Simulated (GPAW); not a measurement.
# A resonance of the S K edge of WS2 (Tungstenite, R3m) against bond length

The cell was scaled uniformly, with the atoms at fixed fractional places, and the S K spectrum of atom 2 (3 W at 2.42 Å (pyramidal, site symmetry 3m) at V × 1) was computed each time (GPAW, LDA, full core hole (charged cell), 9-atom cell with 5.5 Å between holes, 5×5×4 k points, dipole transitions, Gaussian full width 0.9 eV up to 4 eV, rising linearly to 3.5 eV at 25 eV, without spin-orbit coupling). One of the maxima over 12 eV that can be followed through the series is drawn at random; its energy counts from each run's own zero, the lowest empty level, and is refined by a parabola through three grid points.

| volume | nearest distance R (Å) | maximum (eV) |
| --- | --- | --- |
| V × 0.94 | 2.366 | 19.69 |
| V × 0.97 | 2.391 | 19.39 |
| V × 1 | 2.415 | 19.13 |
| V × 1.03 | 2.439 | 18.91 |
| V × 1.06 | 2.463 | ? |

Q: A scattering resonance should follow E = a + b/R². Fit this to the given rows and predict the maximum at V × 1.06.

With x = 1/R²: 0.17864, 0.17492, 0.17146 and 0.16810 Å⁻², mean 0.17328; the mean of E is 19.280 eV. Σ(x − x̄)(E − Ē) = 0.004568 and Σ(x − x̄)² = 6.156e-05, so b = 74.2 eV Å² and a = 19.280 − 74.2 × 0.17328 = 6.42 eV. The line passes the given rows within 0.01 eV. At R = 2.463 Å, x = 0.16484 and E = 18.65 eV. The run gives 18.74 eV: the extrapolation misses by -0.09 eV, against a total move of 0.95 eV over the series. The offset a shouldn't be read as the rule's energy origin: the zero itself moves with volume. Over so small a range of R any smooth trend fits this form. The crystal has 2 inequivalent S sites and not all are shown here, while a measurement adds them all. The holes are only 5.5 Å apart, so the shape is probably not converged with cell size; no larger cell was run here.

Wall times in the study that this comes from, which may hold more runs than are used here (GPAW, LDA, WS2, cutoff 430 eV), all on 4 MPI ranks of Arm Neoverse V1, shared host:

| run | atoms | k-mesh | spectrum's k-mesh | empty bands | core hole | wall time |
| --- | --- | --- | --- | --- | --- | --- |
| SCF | 3 | 9×9×9 | – | – | – | 46 s |
| core-level spectrum | 9 | 4×4×3 | 5×5×4 | 113 | FCH | 2.9 min |
| core-level spectrum | 9 | 4×4×3 | 5×5×4 | 107 | FCH | 2.7 min |
| core-level spectrum | 9 | 4×4×3 | 5×5×4 | 110 | FCH | 2.7 min |
| core-level spectrum | 9 | 4×4×3 | 5×5×4 | 116 | FCH | 2.9 min |
| core-level spectrum | 9 | 4×4×3 | 5×5×4 | 119 | FCH | 3.1 min |

[Hosts, paths, dates, database ids (printed as entryN), source tags and the programs' standing remarks are cut or masked in the printed files.]

[Lists of maxima count a maximum above −3 eV only where it reaches 4 % of the highest in the window and stands out from its surroundings by 2 % of it (1.5 % where it reaches 55 %); shoulders and weaker maxima are passed over, and of the rest the first, up to two pre-edge ones and the few strongest are named.]
